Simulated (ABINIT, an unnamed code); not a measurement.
# Excitons of CdSe (F-43m) on ever denser meshes, part 3 of 3

Wanted: excitons and ε₂ of CdSe (F-43m), with cost.

ABINIT 10.8.3 and the unnamed code; PBE and many-body steps on it, plane waves. Known limits of the many-body steps: not at the basis limit; mesh may overstate the screening; no spin-orbit coupling; coarse k mesh; bindings not settled in the k mesh.

So far. Step 8 (Dielectric constant by perturbation theory): The field response gives a mean ε∞ of 7.91, which the model screening below takes as its input. Step 10 (Empty states on the mesh, 6×6×6 mesh, 36 bands): On this mesh the gap is 0.842 eV.

**12. Empty states on the mesh, 8×8×8 mesh, 36 bands**

This step: DFT, PBE, plane waves, norm-conserving pseudopotentials.

File run.abi:

```
acell 3*1.0 Angstrom
rprim 
  -0.000000000000 3.070271198600 3.070271198600
  3.070271198600 -0.000000000000 3.070271198600
  3.070271198600 3.070271198600 0.000000000000
ntypat 2
znucl 48 34
natom 2
typat 1 2
xred 
  0.000000000000 0.000000000000 0.000000000000
  0.750000000000 0.750000000000 0.750000000000
pp_dirpath "pseudos"
pseudos "Cd.upf, Se.upf"
ecut 48
ngkpt 8 8 8
nshiftk 1
shiftk 0.11 0.21 0.31
kptopt 3
chksymbreak 0
iscf -2
irdden 1
istwfk *1
nband 36
nbdbuf 4
tolwfr 1e-09
nstep 60
prtvol 0
indata_prefix "in"
outdata_prefix "out"
tmpdata_prefix "tmp"
```

Launch:

```
> OMP_NUM_THREADS=1 mpirun -n 8 abinit run.abi > log
```

Numbers of over 12 decimals in the logs are rounded to 6 here.

The log of the run:

```text
.Version 10.8.3 of ABINIT. v10.8.2 released Aug 2026.

 Symmetries : space group F-4 3 m (#216); Bravais cF (face-center cubic)
[... echo of the input left out ...]
== DATASET  1 ==================================================================
-   mpi_nproc: 8, omp_nthreads: 1 (-1 if OMP is not activated)

--- !DatasetInfo
iteration_state: {dtset: 1, }
dimensions: {natom: 2, nkpt: 512, mband: 36, nsppol: 1, nspinor: 1, nspden: 1, mpw: 6221, }
cutoff_energies: {ecut:  48.0, pawecutdg:  -1.0, }
[...]
-0.12145   -0.10896   -0.10893    0.15998    0.16598    0.16634    0.19338    0.38372
   0.38576    0.38612    0.52481    0.56599    0.57223    0.60854    0.60933    0.61582
   0.69247    0.99356    0.99528    1.00291
 prteigrs : prtvol=0 or 1, do not print more k-points.

== END DATASET(S) ==============================================================
================================================================================

 -outvars: echo values of variables after computation  --------
            nband          36
             nkpt         512
          spgroup         216
 [... the other variables as echoed above ...]

 Calculation completed.
```

Numbers from this step:

```yaml
gap: 0.7358 eV
k_of_the_valence_top: 0.0138, 0.0263, 0.0388
k_of_the_conduction_bottom: 0.0138, 0.0263, 0.0388
least_direct_gap: 0.7358 eV
k_points_computed: 512
lowest_point_of_the_top_converged_band_above_the_valence_top: 12.23 eV
```

On this mesh the gap is 0.736 eV.

**13. Denser, shifted k mesh (8×8×8)**

This step: Bethe-Salpeter equation on PBE with a scissors shift, plane waves, norm-conserving pseudopotentials.

Edit run.abi of step 12 so:

```diff
@@ -20,10 +20,23 @@
 chksymbreak 0
-iscf -2
+istwfk *1
+occopt 1
+irdwfk 1
+optdriver 99
+bs_calctype 1
+mbpt_sciss 0.612 eV
+bs_loband 20
+nband 24
+bs_exchange_term 1
+bs_coulomb_term 21
+bs_coupling 0
+bs_algorithm 2
+bs_freq_mesh 0 7 0.05 eV
+zcut 0.15 eV
+ecuteps 3
+ecutwfn 24
+inclvkb 2
+mdf_epsinf 7.91
 irdden 1
-istwfk *1
-nband 36
-nbdbuf 4
-tolwfr 1e-09
-nstep 60
-prtvol 0
+bs_haydock_niter 300
+bs_haydock_tol -0.02 0
 indata_prefix "in"
```

The log of the run:

```text
.Version 10.8.3 of ABINIT. v10.8.2 released Aug 2026.

 Symmetries : space group F-4 3 m (#216); Bravais cF (face-center cubic)
[... echo of the input left out ...]
== DATASET  1 ==================================================================
-   mpi_nproc: 8, omp_nthreads: 1 (-1 if OMP is not activated)

--- !DatasetInfo
iteration_state: {dtset: 1, }
dimensions: {natom: 2, nkpt: 512, mband: 24, nsppol: 1, nspinor: 1, nspden: 1, mpw: 2210, }
cutoff_energies: {ecut:  24.0, pawecutdg:  -1.0, }
[...]
0.0500   7.7867   0.0442   6.3759   0.0108   7.1537   0.0173
   0.1000   7.8061   0.0902   6.3811   0.0216   7.1620   0.0348
[...]
0.4000   8.2508   0.5681   6.4912   0.0966   7.3394   0.1614
   0.4500   8.3925   0.7438   6.5245   0.1124   7.3941   0.1902

== END DATASET(S) ==============================================================
================================================================================

 -outvars: echo values of variables after computation  --------
           etotal      0.0000000000E+00
            nband          24
             nkpt         512
          spgroup         216
 [... the other variables as echoed above ...]

 Calculation completed.
```

This step gave:

| Item | Value |
| --- | --- |
| direct gap of the transition levels | 1.348 eV |
| transitions in the window | 3072 |
| Coulomb term of one mesh cell | 0.1670 eV |

**14. Negative scissors**

Edit run.abi of step 13 so:

```diff
@@ -15,6 +15,6 @@
 ecut 48
-ngkpt 8 8 8
+ngkpt 4 4 4
 nshiftk 1
-shiftk 0.11 0.21 0.31
-kptopt 3
+shiftk 0 0 0
+kptopt 1
 chksymbreak 0
@@ -25,3 +25,3 @@
 bs_calctype 1
-mbpt_sciss 0.612 eV
+mbpt_sciss -3.0 eV
 bs_loband 20
@@ -29,14 +29,11 @@
 bs_exchange_term 1
-bs_coulomb_term 21
+bs_coulomb_term 11
 bs_coupling 0
-bs_algorithm 2
-bs_freq_mesh 0 7 0.05 eV
+bs_algorithm 1
+bs_freq_mesh 0 1 0.05 eV
 zcut 0.15 eV
-ecuteps 3
+ecuteps 4
 ecutwfn 24
 inclvkb 2
-mdf_epsinf 7.91
-irdden 1
-bs_haydock_niter 300
-bs_haydock_tol -0.02 0
+irdscr 1
 indata_prefix "in"
```

The log of the run:

```text
.Version 10.8.3 of ABINIT. v10.8.2 released Aug 2026.

 Symmetries : space group F-4 3 m (#216); Bravais cF (face-center cubic)
================================================================================
 Values of the parameters that define the memory need of the present run
     intxc =       0    ionmov =       0      iscf =       7    lmnmax =       6
     lnmax =       6     mgfft =      40  mpssoang =       3    mqgrid =    3001
     natom =       2  nloc_mem =       1    nspden =       1   nspinor =       1
    nsppol =       1      nsym =      24    n1xccc =    2501    ntypat =       2
    occopt =       1   xclevel =       2
-    mband =          24        mffmem =           1         mkmem =           1
       mpw =        2209          nfft =       64000          nkpt =           8
================================================================================
  Rough estimation (10% accuracy) of disk space for files :
================================================================================

--------------------------------------------------------------------------------
------------- Echo of variables that govern the present computation ------------
--------------------------------------------------------------------------------
 -outvars: echo values of preprocessed input variables --------
            acell      1.8897261259E+00  1.8897261259E+00  1.8897261259E+00 Bohr

     bs_algorithm           1
     bs_freq_mesh      0.00000000E+00  3.67493222E-02  1.83746611E-03 Hartree
        bs_loband          20
      chksymbreak           0
             ecut      2.40000000E+01 Hartree
          ecuteps      4.00000000E+00 Hartree
          ecutwfn      2.40000000E+01 Hartree
-          fftalg         312
           irdscr           1
[...]
q = (  0.000000  1.066265  0.000000) [r.l.u.]
 q = (  0.000000  0.000000  1.066265) [r.l.u.]
 q = ( -0.000000  0.923412  0.923412) [r.l.u.]
 q = (  0.923412  0.000000  0.923412) [r.l.u.]
 q = (  0.923412  0.923412  0.000000) [r.l.u.]
 Number of electrons calculated from density =   43.7500; Expected =   44.0000
 average of density, n =  0.112001
 r_s =    1.2870
 omega_plasma =   32.2824 [eV]

. Writing resonant excitonic Hamiltonian on file out_BSR; file size=   0.00 [Gb].
 Direct diagonalization of the resonant excitonic Hamiltonian, Matrix size= 384
. Using LAPACK sequential version.
 Excitonic eigenvalues in eV up to n=   32
 -24.40814 -22.03901 -17.59832 -15.23872 -12.98887 -12.83519 -11.40386 -11.15569
 -10.45464 -10.14078  -8.88139  -7.58134  -5.55056  -3.53556  -2.75026  -0.38835
   0.00452   0.00775   0.02008   0.02755   0.03450   0.04705   0.13638   0.26873
   0.30184   0.30628   0.31747   0.32285   0.32927   0.33786   0.34449   0.35002

 First excitonic eigenvalue=  -24.41 [eV]
 Last  excitonic eigenvalue=   29.52 [eV]

 GW  direct gap       0.00  0.00 [eV]
 EXC direct gap       0.00  0.00 [eV]
 EXC binding energy  -0.00  0.00 [eV]

 Excitonic eigenvalues up to the GW energy gap [eV]

 Macroscopic dielectric function:
 omega [eV] <KS_RPA_nlf>  <GW_RPA_nlf>  <BSE>
   0.0000  50.2437   0.0000  -8.8966   0.0000  25.6492   0.0000
   0.0500  50.4867   2.0429 -10.3074   1.9756  25.3770   2.0690
   0.1000  51.2229   4.2541 -13.3184   1.7761  24.8836   3.8143
[...]
0.4000  62.5434  41.0440  -3.0080 -17.9544  14.3588  12.8570
   0.4500  58.2681  57.7167   2.1486 -14.7812  12.2947  11.5362

 Writing KS-RPA macroscopic dielectric function without local fields to file: out_RPA_NLF_MDF
 Writing GW-RPA macroscopic dielectric function without local fields to file: out_GW_NLF_MDF
 Writing EXC Macroscopic dielectric function to file: out_EXC_MDF

--- !ERROR
message: |
    The integral of the imaginary of dielectric function is negative !!!

--- !ERROR
message: |
    The integral of the imaginary of dielectric function is negative !!!

--- from the log ---
The integral of the imaginary of dielectric function is negative !!!
```

The run stopped with an error.

The program's words: The integral of the imaginary of dielectric function is negative !!!

The fault put into this input: negative scissors.

**15. The runs together**

```
                           run   mesh  transitions  broadening (eV)  direct gap (eV)  lowest state (eV)  binding (eV)  mesh cell's term (eV)  tallest peak (eV)  height
                      excitons  4×4×4          384             0.15            1.159              1.110         0.049                  0.052               1.10    90.4
    triplet (no exchange term)  4×4×4          384             0.15            1.159              1.095         0.064                  0.052                  -       -
           beyond Tamm-Dancoff  4×4×4          384             0.15            1.159              1.110         0.049                  0.052               1.10    89.6
               model screening  4×4×4          384             0.15            1.159                  -             -                  0.334               0.85    87.4
denser, shifted k mesh (6×6×6)  6×6×6         1296             0.15            1.454                  -             -                  0.223               3.40    9.48
denser, shifted k mesh (8×8×8)  8×8×8         3072             0.15            1.348                  -             -                  0.167               5.35    8.54
```

**16. What came out**

* excitons: lowest state 1.110 eV (not settled in the k mesh)
* triplet (no exchange term): lowest state 1.095 eV (not settled in the k mesh)
* beyond Tamm-Dancoff: lowest state 1.110 eV (not settled in the k mesh)
* model screening: tallest peak 0.8 eV
* denser, shifted k mesh (6×6×6): tallest peak 3.4 eV
* denser, shifted k mesh (8×8×8): tallest peak 5.3 eV

What this shows: On the 4×4×4 mesh the lowest exciton lies at 1.110 eV, 0.049 eV below the direct gap; one cell of the mesh carries a screened Coulomb term of 0.05 eV, so this binding is not shown settled. Triplet (no exchange term), against «excitons (4×4×4)»: the lowest state moves by −0.014 eV (keys changed: bs_exchange_term and bs_freq_mesh). Triplets are dark. Beyond Tamm-Dancoff, against «excitons (4×4×4)»: the lowest state stays within 0.01 eV (keys changed: bs_coupling and bs_freq_mesh). Model screening, against «excitons (4×4×4)»: the tallest peak goes from 1.10 eV to 0.85 eV (keys changed: bs_coulomb_term, bs_algorithm, irdscr, mdf_epsinf, irdden, bs_haydock_niter and bs_haydock_tol). Denser, shifted k mesh (6×6×6), against «model screening (4×4×4)»: the tallest peak goes from 0.85 eV to 3.40 eV (keys changed: ngkpt, shiftk, kptopt and ecuteps). Denser, shifted k mesh (8×8×8), against «denser, shifted k mesh (6×6×6)»: the tallest peak goes from 3.40 eV to 5.35 eV (keys changed: ngkpt). For «beyond Tamm-Dancoff» the program prints the energy to 0.01 eV alone, so further digits and smaller shifts mean nothing. A rigid shift treats all transitions alike. In the G0W0 table the openings from the upper filled bands to the empty bands at the same k run from +0.61 to +0.76 eV (median +0.76), where the shift is +0.61 eV, so peaks stand off by such differences. Lines within a few meV of each other can be one level split by numerical noise, or distinct levels. Screening is static and electronic alone, and only transitions inside the band window count. The many-body steps are scalar-relativistic: spin-orbit coupling is not in them.

[Paths, hosts, dates, memory and timing lines, banners, echoed tables and standing remarks are left out of the program output.]

[Logs are printed without paths, hosts, clocks, repeated set-up lines and the standing remarks that a program may print on its own settings, such as how far it seeks lower states.]

[Runs of the session that timed out or met a known fault of the program may be left out.]

[Hosts, paths, dates, database ids (printed as entryN), source tags and the programs' standing remarks are cut or masked in the printed files.]

[G0W0 gaps are taken among the corrected bands and points alone; a level outside them can change the order at an edge.]

[Where the unnamed code stands beside ABINIT at settings called matched, ABINIT's density can come from a denser mesh and the files from another edition; pairs whose starting gaps differed by over 0.03 eV were left out, so agreement reads better than it is.]
